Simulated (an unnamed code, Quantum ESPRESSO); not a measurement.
## SnI4 (P-43m): zone-centre phonons

Which modes does SnI4 (P-43m) have at the zone centre?

Calculated with Quantum ESPRESSO 8.0 development, patched; DFT LDA, scalar-relativistic, plane waves, PseudoDojo norm-conserving pseudopotentials.

The database entry behind the starting cell is an old determination (1926), so it need not match the best structure at ambient conditions.

### 1. The starting structure

Symmetry: P-43m, No. 215, cubic system. Conventional cell: a = 6.120 Å, b = 6.120 Å, c = 6.120 Å, α = 90.00°, β = 90.00°, γ = 90.00°. Nearest to Sn lie 4 I at 2.65 Å. I has 1 Sn at 2.65 Å nearest. Farther neighbours and most contacts between anions are not listed.

### 2. A probe with smearing

Before anything dear is run, a loose run with smearing shows whether this is a metal and how far the cell is from rest.

probe.in reads:

```
 &control
    calculation='scf',
    prefix='x',
    outdir='./tmp',
    pseudo_dir='./pseudo',
    tprnfor=.true.,
    tstress=.true.,
    verbosity='high',
 /
 &system
    ibrav=1,
    celldm(1)=11.56512388,
    nat=5,
    ntyp=2,
    ecutwfc=64.0,
    occupations='smearing',
    smearing='gaussian',
    degauss=0.01,
 /
 &electrons
    conv_thr=1.0d-07,
    mixing_beta=0.7,
    electron_maxstep=100,
 /
ATOMIC_SPECIES
 Sn    118.7100  Sn.upf
 I     126.9045  I.upf
ATOMIC_POSITIONS crystal
 Sn     0.000000000   0.000000000   0.000000000
 I      0.250000000   0.250000000   0.250000000
 I      0.750000000   0.750000000   0.250000000
 I      0.250000000   0.750000000   0.750000000
 I      0.750000000   0.250000000   0.750000000
K_POINTS automatic
 4 4 4 0 0 0
```

Launch:

```
OMP_NUM_THREADS=1 mpirun -n 8 pw.x -nk 8 -in probe.in > probe.out
```

The log of the run:

```text
[banners, grids, parts of the stress and lines that vanish by symmetry left out]
Program PWSCF v.8.0dev
     bravais-lattice index     =            1
     lattice parameter (alat)  =      11.5651  a.u.
[...]
kinetic-energy cutoff     =      64.0000  Ry
     charge density cutoff     =     256.0000  Ry
     scf convergence threshold =      1.0E-07
[...]
Exchange-correlation= SLA-PW-NOGX-NOGC
                           (   1   4   0   0   0   0   0)
[...]
24 Sym. Ops. (no inversion) found
[...]
(     0          1          0      )
                  (     0          0          1      )
[...]
(  0.0000000  1.0000000  0.0000000 )
                  (  0.0000000  0.0000000  1.0000000 )
[...]
(     0         -1          0      )
                  (     0          0          1      )
[...]
(  0.0000000  0.0000000  1.0000000 )
                  (  0.0000000 -1.0000000  0.0000000 )
[...]
number of k points=    10  Gaussian smearing, width (Ry)=  0.0100
[...]
End of self-consistent calculation
[...]
the Fermi energy is     2.3290 ev
!    total energy              =    -261.35368458 Ry
[...]
convergence has been achieved in   7 iterations
[...]
atom    1 type  1   force =     0.00000000    0.00000000    0.00000000
     atom    2 type  2   force =     0.00534487    0.00534487    0.00534487
     atom    3 type  2   force =    -0.00534487   -0.00534487    0.00534487
     atom    4 type  2   force =     0.00534487   -0.00534487   -0.00534487
     atom    5 type  2   force =    -0.00534487    0.00534487   -0.00534487
[...]
Total force =     0.018515     Total SCF correction =     0.000050
[...]
total   stress  (Ry/bohr**3)                   (kbar)     P=       -3.01
[...]
XML data file, charge density, pseudopotentials, collected wavefunctions

   JOB DONE.
```

It took 8.2 s on 8 MPI ranks of Arm Neoverse V2, shared host; 65 s of CPU time.

Read from the output:

```yaml
volume_per_atom: 45.84 Å³
pressure: -0.301 GPa
gap_on_the_k_mesh: 0.9355 eV
```

A gap of 0.94 eV opens on this mesh, so the crystal is taken as an insulator; the start stands at -0.30 GPa.

### 3. Relaxing the cell and atoms

The harmonic expansion starts where the forces on the atoms vanish, and stress shifts the frequencies, so cell and atoms are relaxed with tight thresholds.

relax.in reads:

```
 &control
    calculation='vc-relax',
    prefix='x',
    outdir='./tmp',
    pseudo_dir='./pseudo',
    tprnfor=.true.,
    tstress=.true.,
    forc_conv_thr=2.0d-05,
    etot_conv_thr=1.0d-07,
    nstep=40,
 /
 &system
    ibrav=1,
    celldm(1)=11.56512388,
    nat=5,
    ntyp=2,
    ecutwfc=64.0,
    occupations='fixed',
    nbnd=23,
 /
 &electrons
    conv_thr=1.0d-11,
    mixing_beta=0.7,
    electron_maxstep=100,
 /
 &ions
 /
 &cell
    press_conv_thr=0.2,
 /
ATOMIC_SPECIES
 Sn    118.7100  Sn.upf
 I     126.9045  I.upf
ATOMIC_POSITIONS crystal
 Sn     0.000000000   0.000000000   0.000000000
 I      0.250000000   0.250000000   0.250000000
 I      0.750000000   0.750000000   0.250000000
 I      0.250000000   0.750000000   0.750000000
 I      0.750000000   0.250000000   0.750000000
K_POINTS automatic
 4 4 4 0 0 0
```

Launch:

```
OMP_NUM_THREADS=1 mpirun -n 8 pw.x -nk 8 -in relax.in > relax.out
```

The log of the run:

```text
[banners, grids, parts of the stress and lines that vanish by symmetry left out]
[banner, memory and clock lines left out]
Program PWSCF v.8.0dev

[...]
kinetic-energy cutoff     =      64.0000  Ry
     charge density cutoff     =     256.0000  Ry
     scf convergence threshold =      1.0E-11
[...]
energy convergence thresh.=      1.0E-07
     force convergence thresh. =      2.0E-05
     press convergence thresh. =      2.0E-01
     Exchange-correlation= SLA-PW-NOGX-NOGC
                           (   1   4   0   0   0   0   0)
[...]
24 Sym. Ops. (no inversion) found
[...]
number of k points=    10
[...]
End of self-consistent calculation
[...]
highest occupied, lowest unoccupied level (ev):     1.8419    2.7775
!    total energy              =    -261.35368459 Ry
[...]
convergence has been achieved in  12 iterations
[...]
atom    1 type  1   force =     0.00000000    0.00000000    0.00000000
     atom    2 type  2   force =     0.00533591    0.00533591    0.00533591
     atom    3 type  2   force =    -0.00533591   -0.00533591    0.00533591
     atom    4 type  2   force =     0.00533591   -0.00533591   -0.00533591
     atom    5 type  2   force =    -0.00533591    0.00533591   -0.00533591
     Total force =     0.018484     Total SCF correction =     0.000004
[...]
total   stress  (Ry/bohr**3)                   (kbar)     P=       -3.01
[...]
number of bfgs steps    =   0
[...]
CELL_PARAMETERS (alat= 11.56512388)
[...]
ATOMIC_POSITIONS (crystal)
Sn               0.0000000000        0.0000000000        0.0000000000
I                0.2504613794        0.2504613794        0.2504613794
I                0.7495386206        0.7495386206        0.2504613794
I                0.2504613794        0.7495386206        0.7495386206
[...]
New effective cutoffs (rho, wfc):  256.17   64.06
[...]
End of self-consistent calculation
[...]
highest occupied, lowest unoccupied level (ev):     1.8607    2.7639
!    total energy              =    -261.35405645 Ry
[...]
convergence has been achieved in   7 iterations
[...]
atom    1 type  1   force =     0.00000000    0.00000000    0.00000000
     atom    2 type  2   force =     0.00455921    0.00455921    0.00455921
     atom    3 type  2   force =    -0.00455921   -0.00455921    0.00455921
     atom    4 type  2   force =     0.00455921   -0.00455921   -0.00455921
     atom    5 type  2   force =    -0.00455921    0.00455921   -0.00455921
     Total force =     0.015794     Total SCF correction =     0.000003
[...]
total   stress  (Ry/bohr**3)                   (kbar)     P=       -3.83
[...]
number of bfgs steps    =   1
[...]
WARNING: bfgs curvature condition failed, Theta= 0.883
[...]
CELL_PARAMETERS (alat= 11.56512388)
[...]
ATOMIC_POSITIONS (crystal)
[...]
New effective cutoffs (rho, wfc):  256.74   64.20
[...]
End of self-consistent calculation
[...]
highest occupied, lowest unoccupied level (ev):     1.8987    2.7559
!    total energy              =    -261.35459898 Ry
[...]
convergence has been achieved in   7 iterations
[...]
atom    1 type  1   force =     0.00000000    0.00000000    0.00000000
     atom    2 type  2   force =     0.00363058    0.00363058    0.00363058
     atom    3 type  2   force =    -0.00363058   -0.00363058    0.00363058
[...]
total   stress  (Ry/bohr**3)                   (kbar)     P=        0.94
[...]
number of bfgs steps    =  14
[...]
highest occupied, lowest unoccupied level (ev):     3.3761    3.4673
!    total energy              =    -261.36185286 Ry
[...]
convergence has been achieved in   8 iterations
[...]
Total force =     0.000863     Total SCF correction =     0.000000
[...]
total   stress  (Ry/bohr**3)                   (kbar)     P=        0.77
[...]
number of bfgs steps    =  15
[...]
highest occupied, lowest unoccupied level (ev):     3.3443    3.4457
!    total energy              =    -261.36186165 Ry
[...]
convergence has been achieved in   7 iterations
[...]
Total force =     0.000559     Total SCF correction =     0.000000
[...]
total   stress  (Ry/bohr**3)                   (kbar)     P=        0.33
[...]
number of bfgs steps    =  16
[...]
New effective cutoffs (rho, wfc):  279.75   69.96
[...]
highest occupied, lowest unoccupied level (ev):     3.3311    3.4333
!    total energy              =    -261.36186318 Ry
[...]
convergence has been achieved in   7 iterations
[...]
atom    5 type  2   force =    -0.00003113    0.00003113   -0.00003113
     Total force =     0.000108     Total SCF correction =     0.000002
[...]
total   stress  (Ry/bohr**3)                   (kbar)     P=        0.03
[...]
number of bfgs steps    =  17
[...]
CELL_PARAMETERS (alat= 11.56512388)
[...]
ATOMIC_POSITIONS (crystal)
[...]
New effective cutoffs (rho, wfc):  279.75   69.96
[...]
End of self-consistent calculation
[...]
highest occupied, lowest unoccupied level (ev):     3.3313    3.4325
!    total energy              =    -261.36186321 Ry
[...]
convergence has been achieved in   6 iterations
[...]
atom    1 type  1   force =     0.00000000    0.00000000    0.00000000
     atom    2 type  2   force =     0.00000464    0.00000464    0.00000464
     atom    3 type  2   force =    -0.00000464   -0.00000464    0.00000464
     atom    4 type  2   force =     0.00000464   -0.00000464   -0.00000464
     atom    5 type  2   force =    -0.00000464    0.00000464   -0.00000464
     Total force =     0.000016     Total SCF correction =     0.000001
[...]
total   stress  (Ry/bohr**3)                   (kbar)     P=        0.00
[...]
bfgs converged in  20 scf cycles and  18 bfgs steps
[...]
End of BFGS Geometry Optimization
     Final enthalpy           =    -261.3618632095 Ry
     File ./tmp/x.bfgs deleted, as requested
[...]
CELL_PARAMETERS (alat= 11.56512388)
[...]
ATOMIC_POSITIONS (crystal)
[...]
I                0.2641756650        0.7358243350        0.7358243350
I                0.7358243350        0.2641756650        0.7358243350
[...]
Final scf calculation at the relaxed structure.
[...]
kinetic-energy cutoff     =      64.0000  Ry
     charge density cutoff     =     256.0000  Ry
     scf convergence threshold =      1.6E-13
[...]
press convergence thresh. =      2.0E-01
     Exchange-correlation= SLA-PW-NOGX-NOGC
                           (   1   4   0   0   0   0   0)
[...]
24 Sym. Ops. (no inversion) found
[...]
number of k points=    10
[...]
End of self-consistent calculation
[...]
highest occupied, lowest unoccupied level (ev):     3.3314    3.4325
!    total energy              =    -261.36059854 Ry
[...]
convergence has been achieved in  14 iterations
[...]
atom    4 type  2   force =     0.00000278   -0.00000278   -0.00000278
     atom    5 type  2   force =    -0.00000278    0.00000278   -0.00000278
     Total force =     0.000010     Total SCF correction =     0.000000
[...]
total   stress  (Ry/bohr**3)                   (kbar)     P=       -2.30
[...]
XML data file, charge density, pseudopotentials, collected wavefunctions
```

Wall time 2.6 min (8 MPI ranks).

Step by step:

| step | energy less that of the first step (eV) | largest force (eV/Å) | pressure (GPa) | volume (Å³) |
| --- | --- | --- | --- | --- |
| 1 | 0.0000 | 0.2376 | -0.30 | 229.22 |
| 2 | -0.0051 | 0.2030 | -0.38 | 228.87 |
| 3 | -0.0124 | 0.1617 | -0.47 | 228.11 |
| 4 | -0.0230 | 0.1118 | -0.58 | 226.71 |
| 5 | -0.0379 | 0.0523 | -0.69 | 224.31 |
| 6 | -0.0577 | 0.0171 | -0.79 | 220.38 |
| 7 | -0.0805 | 0.0892 | -0.84 | 214.49 |
| 8 | -0.1001 | 0.1601 | -0.72 | 205.86 |
| 9 | -0.1050 | 0.1056 | -0.47 | 201.63 |
| 10 | -0.1042 | 0.0556 | -0.01 | 195.38 |
| 11 | -0.1066 | 0.1086 | -0.30 | 198.77 |
| 12 | -0.1081 | 0.0771 | -0.21 | 198.73 |
| 13 | -0.1093 | 0.0281 | -0.08 | 198.65 |
| 14 | -0.1098 | 0.0568 | -0.03 | 198.61 |
| 15 | -0.1106 | 0.0219 | 0.05 | 198.79 |
| 16 | -0.1110 | 0.0057 | 0.09 | 199.27 |
| 17 | -0.1111 | 0.0111 | 0.08 | 199.76 |
| 18 | -0.1113 | 0.0072 | 0.03 | 200.31 |
| 19 | -0.1113 | 0.0014 | 0.00 | 200.55 |
| 20 | -0.1113 | 0.0002 | 0.00 | 200.54 |
| 21 | -0.0941 | 0.0001 | -0.23 | 200.54 |

| conventional cell, symmetrised | before | after | change |
| --- | --- | --- | --- |
| a (Å) | 6.120 | 5.853 | -4.4 % |
| b (Å) | 6.120 | 5.853 | -4.4 % |
| c (Å) | 6.120 | 5.853 | -4.4 % |
| volume (Å³/atom) | 45.84 | 40.11 | -12.5 % |

The atoms that moved most (Å, as changes of fractional coordinates times the final cell):

| atom | dx | dy | dz | length |
| --- | --- | --- | --- | --- |
| I2 | 0.083 | 0.083 | 0.083 | 0.144 |
| I3 | -0.083 | -0.083 | 0.083 | 0.144 |
| I4 | 0.083 | -0.083 | -0.083 | 0.144 |
| I5 | -0.083 | 0.083 | -0.083 | 0.144 |

Final coordinates:

```
CELL_PARAMETERS angstrom
5.85332 0.00000 0.00000
0.00000 5.85332 0.00000
0.00000 0.00000 5.85332
ATOMIC_POSITIONS crystal
Sn 0.00000 0.00000 0.00000
I 0.26418 0.26418 0.26418
I 0.73582 0.73582 0.26418
I 0.26418 0.73582 0.73582
I 0.73582 0.26418 0.73582
```

The last row of the table of steps is pw.x's closing run on a basis chosen anew for the final cell, so its energy can jump.

Read from the output:

* volume per atom: 40.11 Å³
* pressure: -0.2300 GPa
* gap on the k-mesh: 0.1011 eV

The volume changes by -12.5 % from the cell with which this run began.

### 4. Ground state

The response is built on this ground state, so it is converged far tighter than an energy would need. Occupations are smeared.

scf.in reads:

```
 &control
    calculation='scf',
    prefix='x',
    outdir='./tmp',
    pseudo_dir='./pseudo',
    tprnfor=.true.,
    tstress=.true.,
 /
 &system
    ibrav=1,
    celldm(1)=11.06116438,
    nat=5,
    ntyp=2,
    ecutwfc=64.0,
    occupations='smearing',
    smearing='gaussian',
    degauss=0.003,
 /
 &electrons
    conv_thr=1.0d-12,
    mixing_beta=0.7,
    electron_maxstep=100,
 /
ATOMIC_SPECIES
 Sn    118.7100  Sn.upf
 I     126.9045  I.upf
ATOMIC_POSITIONS crystal
 Sn     0.000000000   0.000000000   0.000000000
 I      0.264175665   0.264175665   0.264175665
 I      0.735824335   0.735824335   0.264175665
 I      0.264175665   0.735824335   0.735824335
 I      0.735824335   0.264175665   0.735824335
K_POINTS automatic
 6 6 6 0 0 0
```

Launch:

```
OMP_NUM_THREADS=1 mpirun -n 8 pw.x -nk 8 -in scf.in > scf.out
```

The log of the run:

```text
[banners, grids, parts of the stress and lines that vanish by symmetry left out]
[banner, memory and clock lines left out]
Program PWSCF v.8.0dev

[...]
kinetic-energy cutoff     =      64.0000  Ry
     charge density cutoff     =     256.0000  Ry
     scf convergence threshold =      1.0E-12
[...]
Exchange-correlation= SLA-PW-NOGX-NOGC
                           (   1   4   0   0   0   0   0)
[...]
24 Sym. Ops. (no inversion) found
[...]
number of k points=    20  Gaussian smearing, width (Ry)=  0.0030
[...]
End of self-consistent calculation
[...]
the Fermi energy is     3.3942 ev
!    total energy              =    -261.36094177 Ry
[...]
convergence has been achieved in  11 iterations
[...]
atom    1 type  1   force =     0.00000000    0.00000000    0.00000000
     atom    2 type  2   force =     0.00035863    0.00035863    0.00035863
     atom    3 type  2   force =    -0.00035863   -0.00035863    0.00035863
     atom    4 type  2   force =     0.00035863   -0.00035863   -0.00035863
     atom    5 type  2   force =    -0.00035863    0.00035863   -0.00035863
     Total force =     0.001242     Total SCF correction =     0.000002
[...]
total   stress  (Ry/bohr**3)                   (kbar)     P=       -2.29
[...]
XML data file, charge density, pseudopotentials, collected wavefunctions
```

Run time: 15 s. Hardware: 8 MPI ranks; 2 min of CPU time.

This step gave:

* pressure: -0.229 GPa
* gap on the k-mesh: 0.1034 eV

The cell stands at -0.23 GPa, close enough for stiff modes, while soft ones can move.

(Continued in part 2 of 3.)

[Host names and launcher messages were left out of these logs when they were recorded.]

[Logs are printed without paths, hosts, clocks, repeated set-up lines and the standing remarks that a program may print on its own settings, such as how far it seeks lower states.]

[Hosts, paths, dates, database ids (printed as entryN), source tags and the programs' standing remarks are cut or masked in the printed files.]
